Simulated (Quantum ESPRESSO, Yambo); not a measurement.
Two runs on AlN (F-43m).

```xyz
2
Lattice="0.0000 2.1840 2.1840 2.1840 0.0000 2.1840 2.1840 2.1840 0.0000" Properties=species:S:1:pos:R:3 pbc="T T T"
Al    0.0000    0.0000    0.0000
N     3.2760    3.2760    3.2760
```

The cell and positions are those that the Materials Project relaxed with its own functionals (PBE, PBE+U or r2SCAN), kept fixed. This is not the form that AlN usually takes at ambient conditions.

The first (Yambo, G0W0 on PBE, norm-conserving files, 4×4×4 mesh, 90 bands, screening to 210.9 eV, Godby-Needs plasmon pole) moved the gap on the mesh from 3.32 eV to 4.49 eV.

What gap does the second give (Yambo, evGW on PBE, norm-conserving files, 4×4×4 mesh, 90 bands, screening to 210.9 eV, Godby-Needs plasmon pole, carried to self-consistency)?

5.10 eV, that is +0.61 eV from the first. Updating W too weakens the screening and widens the gap further.

The 4×4×4 mesh is coarse for this cell, which bears on the long-range parts of exchange and screening.

Wall times in the study that this comes from, which may hold more runs than are used here (PBE, AlN, 2 atoms, cutoff 72 Ry), all on 8 MPI ranks of Arm Neoverse V2, shared host:

| program | run | k-mesh | bands | runs | wall time |
| --- | --- | --- | --- | --- | --- |
| Quantum ESPRESSO's pw.x | SCF | 8×8×8 | – | 1 | 1.5 s |
| Quantum ESPRESSO's pw.x | states at fixed density | 4×4×4 | 90 | 1 | 1.5 s |

Each time is that of one step. Some steps read the files of earlier runs, which need not all be listed here.

[Paths, hosts, dates, memory and timing lines, banners, echoed tables and standing remarks are left out of the program output.]

[Logs are printed without paths, hosts, clocks, repeated set-up lines and the standing remarks that a program may print on its own settings, such as how far it seeks lower states.]

[Runs of the session that timed out or met a known fault of the program may be left out.]

[Hosts, paths, dates, database ids (printed as entryN), source tags and the programs' standing remarks are cut or masked in the printed files.]

[This study's Quantum ESPRESSO runs used version 7.5.]
